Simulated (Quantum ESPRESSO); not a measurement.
```cif
data_bn
_symmetry_space_group_name_H-M 'F-43m'
_symmetry_Int_Tables_number 216
_cell_length_a 3.5814
_cell_length_b 3.5814
_cell_length_c 3.5814
_cell_angle_alpha 90.000
_cell_angle_beta 90.000
_cell_angle_gamma 90.000
_cell_volume 45.94
loop_
_atom_site_label
_atom_site_type_symbol
_atom_site_symmetry_multiplicity
_atom_site_Wyckoff_symbol
_atom_site_fract_x
_atom_site_fract_y
_atom_site_fract_z
_atom_site_occupancy
B1 B 4 a 0.00000 0.00000 0.00000 1
N1 N 4 c 0.75000 0.25000 0.75000 1
_calc_subject 'BN (F-43m): what a setting does to the phonons'
_calc_method 'DFT LDA, scalar-relativistic, plane waves, PseudoDojo norm-conserving pseudopotentials'
_calc_program 'Quantum ESPRESSO 7.5'
_calc_settings_of_one_run 'cutoff 92 Ry, 12×12×12 k-mesh, fixed occupations, response threshold 1.00e-18, field response on, q point (0, 0, 0)'
_calc_notes 'These are harmonic frequencies at zero temperature: anharmonic shifts and linewidths and thermal expansion are left out. The structure comes from a database and need not be the phase that is stable at ambient conditions.'
_calc_volume_per_atom '5.74 Å³'
_calc_gap_on_the_k_mesh '4.46 eV'
_calc_highest_optical_zone_centre_mode_no_lo_to_term '1069 cm⁻¹'
_calc_highest_mode_moved_by_the_lo_to_term '1301 cm⁻¹'
_calc_mean_high_frequency_dielectric_constant '4.51'
_calc_largest_born_charge_in_size_third_of_the_trace '1.88 e'
_calc_mean_static_dielectric_constant '6.68'
_calc_imaginary_optical_modes_at_the_zone_centre_no_q_mesh_in_this_session 'none'
_calc_shift_between_the_two_tightest_values_of_k_divisions '0 cm⁻¹'
```

Measured cost of this study's runs, whether or not they are used above (LDA, BN, 2 atoms, cutoff 92 Ry), on shared hosts:

| program | run | k-mesh | hardware | runs | wall time |
| --- | --- | --- | --- | --- | --- |
| Quantum ESPRESSO's pw.x | SCF | 4×4×4 to 16×16×16 | 4 MPI ranks of Arm Neoverse V1 | 8 | 1.3 to 7.7 s each |
| Quantum ESPRESSO's ph.x | phonons by linear response | 12×12×12 to 16×16×16 | 4 MPI ranks of Arm Neoverse V1 | 4 | 33 to 66 s each |
| Quantum ESPRESSO's dynmat.x | zone-centre modes, IR and Raman | 12×12×12 | 1 thread of Arm Neoverse V1 | 2 | 0.45 to 0.47 s each |
| Quantum ESPRESSO's ph.x | phonons by linear response (altered settings) | 4×4×4 to 10×10×10 | 4 MPI ranks of Arm Neoverse V1 | 4 | 5.2 to 22 s each |

Each time is that of one step. Some steps read the files of earlier runs, which need not all be listed here.

[Host names and launcher messages were left out of these logs when they were recorded.]

[Logs are printed without paths, hosts, clocks, repeated set-up lines and the standing remarks that a program may print on its own settings, such as how far it seeks lower states.]

[Hosts, paths, dates, database ids (printed as entryN), source tags and the programs' standing remarks are cut or masked in the printed files.]
